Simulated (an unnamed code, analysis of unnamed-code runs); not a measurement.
# The vacancy V_Br (site 2) in Li6MgBr8 (Fm-3m) at charge +1, part 2 of 2

Aim: the structure, spin and electronic states of V_Br (site 2) in Li6MgBr8 (Fm-3m) with charge +1. The model is a cell of 60 host atoms with 1 Br taken out.

unnamed code; plane-wave PAW DFT, r2SCAN; relaxation and single points of a defect supercell at fixed charge in a uniform background.

So far: The structure; Relaxation, r2SCAN.

### 3. Single point on the relaxed structure

Level of this step: plane-wave PAW DFT, r2SCAN; single point of a charged defect supercell on the structure relaxed with r2SCAN (unnamed code).

This run also reports how far each state near the gap is spread.

qp1.point/input.yaml

```yaml
crystal:
  checkpoint: "../qp1.relax_smeared.run"
  host: checkpoint
total_charge: 1
basis:
  ecutwfc: 500
  xc_grid: 2
hamiltonian:
  xc: r2scan
kpoints:
  mp_grid: { grid: [1, 1, 1] }
scf:
  occupations: { method: fermi_dirac, width: 0.01 }
  max_iter: 100
output:
  forces: true
  eigenvalues: true
  charged_corrections:
    epsilon: 3.52
    static_epsilon: 11.03
    defect_position: [0.25, 0.25, 0.75]
  eigenstates: { localisation: true }
  populations: true
  band_densities: [{ bands: [v1, v1] }, { bands: [c1, c1] }]
  write_density: true
  write_potential: true
  volumetric_format: npy
  elf: true
checkpoint:
  read: "../qp1.relax_smeared.run"
  write: "../qp1.point.run"
  compress: false
  write_wavefunctions: false
  write_every: 100000
```

Launch:

```bash
$ dft run input.yaml --threads 4 --pin off --max-ram 7536MiB --backend cpu --events-out ev --progress --plain --runs-dir out
```

Numbers of over 12 decimals in the logs are rounded to 6 here.

The log of the run:

```text
[...]
crystal.checkpoint: the structure is that of <dir>, a `relax` run, at its step 4: its result, under r2scan at a charge of 1 e; 59 atoms read, 0 with a starting moment; crystal.structure_sha256 for this input is
[...]
Crystal: 59 atoms, lattice volume = 1323.613 Å³
Basis set: ecut = 500 eV, 33401 PW (Γ), exchange–correlation on 162×162×162 points (8 copies of the dense FFT grid, shifted against one another)
Bands: 223, of which v1, the nominal top of the filled ones, is band 164 counted from 1 (163 counted from 0)
Symmetry: 1 space group operations
[...]
k-points: 1
[...]
Stability of the state it starts from, as read at its close in the unpolarized treatment: not read negative (Ritz values of 1 − χ₀K, real part plus size of imaginary part, from 0.99 to 1.3, by its mixing steps under no symmetry)
[...]
SCF iter   1: F=—  HF=-99312.674769 eV  |F-HF|=—  |Δ(HF+E_count)|=         —  Δρ=4.80e-7  dr2=2.53e-9  dr2_τ=8.60e-11  ethr=2.46e-12  ⟨swp⟩=5.0  Hψ=536  notcnv=0
[...]
SCF iter   2: F=-99312.674769 eV  HF=-99312.674769 eV  |F-HF|=1.27e-9  |Δ(HF+E_count)|=   1.85e-9  Δρ=2.86e-7  dr2=1.01e-9  dr2_τ=3.11e-11  ethr=1.00e-12  ⟨swp⟩=6.0  Hψ=970  notcnv=0
SCF 1 converged in 2 iterations: F = -99312.674769 eV  dr2 = 1.01e-9
[...]
SCF converged after 2 iterations
Free energy (F): -99312.674769 eV
[...]
Internal energy: -99312.674769 eV  (E = F + TS)
E sigma→0 (E₀):  -99312.674769 eV
Fermi energy:    4.082885 eV
[...]
--- Forces (eV/Å), atoms counted from 1 ---
  atom   1  Li     0.00005924    -0.00016136     0.00083152
  atom   2  Li    -0.00063776    -0.00025364     0.00012053
  [... 4 atoms left out ...]
  atom   7  Li     0.00051068    -0.00034569    -0.00022095
  [... 1 atom left out ...]
  atom   9  Li     0.00019525    -0.00046208    -0.00128861
  [... 3 atoms left out ...]
  atom  13  Li     0.00064861    -0.00112210     0.00011536
  [... 3 atoms left out ...]
  atom  17  Li    -0.00095930     0.00085963    -0.00088651
  [... 3 atoms left out ...]
  atom  21  Li    -0.00019669     0.00126309     0.00146226
  [... 14 atoms left out ...]
  atom  36  Br     0.00111710     0.00091777    -0.00112188
  [... 4 atoms left out ...]
  atom  41  Br    -0.00008071    -0.00033907    -0.00079381
  [... 3 atoms left out ...]
  atom  45  Br     0.00064274    -0.00189549    -0.00000936
  [... 7 atoms left out ...]
  atom  53  Br     0.00162956    -0.00143048     0.00035481
  [... 6 atoms left out ...]
  max |Σ_I F_I| component: 1.01e-3 eV/Å
--- Charged-cell corrections in eV (Makov–Payne, q = +1.000 e, ε = 3.520 of the electrons, 11.030 with the ions) ---
[...]
E_corr1          = +0.528563  (monopole, q²α_M/2εL)
  F Makov-Payne    = n/a  (the rows are of the electrons' constant alone; dft place-levels tells what screens the charge)
[...]
--- Band table (eV) ---
[...]
--- Löwdin populations: 59 sites ---
  site symbol       q [e]
     0     Li      2.3749
     1     Li      2.3683
  [... 4 atoms left out ...]
     6     Li      2.3682
  [... 1 atom left out ...]
     8     Li      2.3683
  [... 3 atoms left out ...]
    12     Li      2.3682
  [... 3 atoms left out ...]
    16     Li      2.3683
  [... 3 atoms left out ...]
    20     Li      2.3682
  [... 14 atoms left out ...]
    35     Br      7.5850
  [... 4 atoms left out ...]
    40     Br      7.5850
  [... 3 atoms left out ...]
    44     Br      7.5850
  [... 7 atoms left out ...]
    52     Br      7.5850
  [... 6 atoms left out ...]
  spilling = 0.005641 (of n_electrons = 328.000000)
--- Band densities, each state counted as filled ---
  window                                       electrons  max residual (eV)  cut levels
  bands: [v1, v1]                               2.000000             1.6e-9           1
  bands: [c1, c1]                               2.000000             4.5e-5           0
```

Elapsed: 12 s, on 4 threads of Arm Neoverse V1, shared host; peak memory 1.7 GiB; 44 s of CPU time.

From eigenstates.tsv, first k-point; energies on the run's zero. The participation number counts the atoms that a state is spread over, of 59; bands count from 0.

| spin | band | energy (eV) | occupation | participation | largest share on | share |
| --- | --- | --- | --- | --- | --- | --- |
| both | 158 | 1.357 | 2.00 | 20.9 | Br57 | 0.09 |
| both | 159 | 1.357 | 2.00 | 21.1 | Br37 | 0.08 |
| both | 160 | 1.357 | 2.00 | 18.5 | Br43 | 0.08 |
| both | 161 | 1.561 | 2.00 | 35.4 | Br50 | 0.04 |
| both | 162 | 1.561 | 2.00 | 35.4 | Br43 | 0.04 |
| both | 163 | 1.561 | 2.00 | 35.4 | Br47 | 0.04 |
| both | 164 | 6.594 | 0.00 | 18.3 | Li2 | 0.09 |
| both | 165 | 7.355 | 0.00 | 29.9 | Mg27 | 0.07 |
| both | 166 | 8.014 | 0.00 | 51.2 | Br32 | 0.04 |
| both | 167 | 8.214 | 0.00 | 55.3 | Li2 | 0.03 |
| both | 168 | 8.214 | 0.00 | 51.9 | Li11 | 0.03 |

Under r2SCAN at the zone centre alone, the highest filled state is spread over 35 of 59 atoms, and the lowest empty one, 5.03 eV above it, is spread over 18 of 59 atoms.

Löwdin populations of the atoms near the centre, and their excess over far atoms of the same element, which can also hold differences between inequivalent host sites (the log counts sites from 0):

```csv
atom,distance from the centre (Å),electrons,excess
Li2,2.98,2.368,-0.007
Li9,2.99,2.368,-0.007
Li17,2.99,2.368,-0.007
Li21,3.00,2.368,-0.007
Li7,3.00,2.368,-0.007
Li13,3.01,2.368,-0.007
Br53,3.78,7.585,0.003
Br41,3.78,7.585,0.003
```

Smooth density of the highest filled band in the ac plane at fractional y = 0.250, through the centre, with atoms of Li and Br within 0.45 Å of it.

Ten even steps from '_' (-1.15 × 1e-3 Å⁻³) to '@' (9.51 × 1e-3 Å⁻³), each cell a mean:
```
::==**--::............::--**==::##@@++::..............::==%%%%
##++--::................::--++##%%**--..................--**%%
--::::....................::::----::..........::..........::--
..........................................::==++==--..........
........................................--**%%%%%%**--........
......................................::==%%**..++%%++::......
......................................::==##%%++##%%==::......
........................................::==##%%##++::........
::::..........................::::........::------::........::
++==::....................::--++++==::..................::--++
##++==::................::==++**@@%%==::..............::==##@@
__==##==::............::==##++__++%%++::..............::==%%**
++@@%%==::............::==%%@@**++++--..................--++++
**##++::................::==****++--......................--==
::::::........::::..........::::::..........................::
..........::--==++--::....................::--==--::..........
........::==##%%%%##++::................::==******++::........
........--##@@--::@@##--..............::--**==__==**==::......
........--**%%**++@@**--................--****--++**--::......
..........--**####**--::................::--++**++==::........
............::----::........................::::::::..........
====--....................::====--::......................::--
##@@**--................--**@@##++==::..................::--++
::##%%==::............::==%%%%::--**==::..............::==**==
```
Columns run along a (11.0 Å), rows up along c (11.0 Å). Atoms in or near the plane, at fractional coordinates: Li at (0.00, 0.25), Li at (0.52, 0.75), Li at (0.98, 0.75), Li at (0.50, 0.25), Li at (0.25, 0.02), Li at (0.75, 0.50), Li at (0.25, 0.48), Li at (0.75, 0.00), Br at (0.25, 0.25), Br at (0.75, 0.75), Br at (0.75, 0.25), Br at (0.01, 0.99), Br at (0.49, 0.51), Br at (0.01, 0.51) and more.

Smooth density of the lowest empty band in the ac plane at fractional y = 0.250, through the centre, with atoms of Li and Br within 0.45 Å of it.

Ten steps, logarithmic in the rise over the least value, from '_' (0.00 × 1e-2 Å⁻³) to '@' (4.15 × 1e-2 Å⁻³), each cell a mean:
```
++**++..--++****##**++==..++**++==::__..::....--....::..__::--
++==::==**##%%%%%%%%##**==::==++++--______________________--++
..::==**##%%%%@@@@%%%%##**++::..::..______________________....
--++**##%%@@@@@@@@@@@@%%####++--..____________________________
==##%%%%@@@@@@@@@@@@@@@@%%%%##++::..______________________....
++##%%@@@@@@@@@@@@@@@@@@@@%%##++++++::....__________....::++++
++##%%%%@@@@@@@@@@@@@@@@@@%%##++--==::..______________....----
==**##%%%%@@@@@@@@@@@@%%%%##**==..__________________________..
::==**##%%%%@@@@@@@@%%%%##**==::______________________________
--::--++##%%%%%%%%%%%%##**--::----::______________________::--
****--::++**##%%%%##**++----++**++--____....______....____--++
--**++::::==++++++++==::..++**--::..::::::::..==::..::::::..::
..==++::__....++++....__::++==::--========--::::::--========--
....::..____..--==..______::....==++++======------======++++==
::..__________....__________..::====++====--::::::--======++==
::..__________....__________..::--======--..........::--======
..____________________________..::------....--==--::..------::
--..________________________..----::--::__--==--==--__::--::::
::..________________________..::::----::__--======--__::----::
::..____________..__________..::--====--::..::--::....--====--
--..__________....__________..--========--::......::--========
::____________::::..__________::==++++====----------====++++==
..----..____..==++..____..----..--==++====----::----====++++==
..++++::__::::====::::..::++++::----------::::--::::----------
```
Columns run along a (11.0 Å), rows up along c (11.0 Å). Atoms in or near the plane, at fractional coordinates: Li at (0.00, 0.25), Li at (0.52, 0.75), Li at (0.98, 0.75), Li at (0.50, 0.25), Li at (0.25, 0.02), Li at (0.75, 0.50), Li at (0.25, 0.48), Li at (0.75, 0.00), Br at (0.25, 0.25), Br at (0.75, 0.75), Br at (0.75, 0.25), Br at (0.01, 0.99), Br at (0.49, 0.51), Br at (0.01, 0.51) and more.

ELF in the ac plane at fractional y = 0.250, through the centre, with atoms of Li and Br within 0.45 Å of it. It is the smooth field of the valence electrons, not physical close to the nuclei.

Ten even steps from '0' (0.03 × 1e-1) to '9' (9.91 × 1e-1), each cell a mean:
```
0388710440168841288620586016883
7887620000257887887410000004788
8876310000136788873102555300368
3442100000012443210147888751012
2000000000000001310478767884013
9200000000000018970588202785169
7100000000000016850588413885048
0111000000000110000368888873000
6654200000024566541025787620135
8887410000146888885201222101578
4688620000268875688510131015886
0278712782168820178720898117871
2588604994058852488620697016885
8886200330026888887300010003688
7752013333101577762013555310257
2100268888630012110147888751011
3002688668863003300578767885102
9603885005884059931688201786129
8403786226874038721688413886117
1001578888851000000378888873000
4420146777410244420026787630024
8874101111013688874101222101478
6887402772037886787510242005788
0388604994058830278720898117882
```
Columns run along a (11.0 Å), rows up along c (11.0 Å). Atoms in or near the plane, at fractional coordinates: Li at (0.00, 0.25), Li at (0.52, 0.75), Li at (0.98, 0.75), Li at (0.50, 0.25), Li at (0.25, 0.02), Li at (0.75, 0.50), Li at (0.25, 0.48), Li at (0.75, 0.00), Br at (0.25, 0.25), Br at (0.75, 0.75), Br at (0.75, 0.25), Br at (0.01, 0.99), Br at (0.49, 0.51), Br at (0.01, 0.51) and more.

From the caveats of place-levels on the r2SCAN run of this state at the zone centre alone, each cut to its opening words:

- charge +1: its only k-point is the zone centre, where a defect's energies can be off by tenths of an eV or more

### 4. What came out

| Quantity | Value |
| --- | --- |
| charge | +1 |
| total moment | none, the run has no spin polarisation |
| energy gained in the first finished relaxation of this state as set up | 1.22 eV, from the randomly displaced start |
| largest displacement from the ideal sites | 0.25 Å |
| atoms nearest to the centre | Li 2.98, Li 2.99, Li 2.99, Li 3.00, Li 3.00, Li 3.01 Å |
| correction by place-levels, image charge and alignment (r2SCAN) | -0.06 eV |
| highest filled state at the first k-point | spread over 35 of 59 atoms |
| lowest empty state at the first k-point | 5.03 eV above it, spread over 18 of 59 atoms |

In words: At charge +1 the cell relaxes by 1.22 eV from its start (a figure that depends in part on that start) in its first finished relaxation; after the last one (r2SCAN) atoms stand up to 0.25 Å from the ideal sites; at the first k-point the highest filled state is spread over 35 of 59 atoms and the lowest empty one lies 5.03 eV above it. place-levels (r2SCAN) holds charge +1 at 0 μB, and puts (+1/0) at 4.23 eV above the valence top, with a gap of 5.58 eV. The energy fell by 1.219 eV from the randomly displaced start; against the sites as typed, Li17 ends farthest off, by 0.25 Å, once the mean shift is taken out. Against a neutral run at the same places, place-levels reads the difference in charge as narrow (1.27 Å where it is widest against the cell, wide from 1.90 Å); the carrier so read can be that of either run. Limits: sampling at the zone centre alone can move energies of charged and open-shell states by tenths of an eV or more in cells of this size; r2SCAN makes the gap too small and tends to spread out bound carriers.

[Logs are printed without paths, hosts, clocks, repeated set-up lines and the standing remarks that a program may print on its own settings, such as how far it seeks lower states.]

[Hosts, paths, dates, database ids (printed as entryN), source tags and the programs' standing remarks are cut or masked in the printed files.]

[A defect's name tells the site on which it was built; relaxed atoms can leave that site.]

[For some hosts the program warned that the k-mesh of the response run may be too coarse for force constants and the static dielectric constant; such warnings are not shown here.]
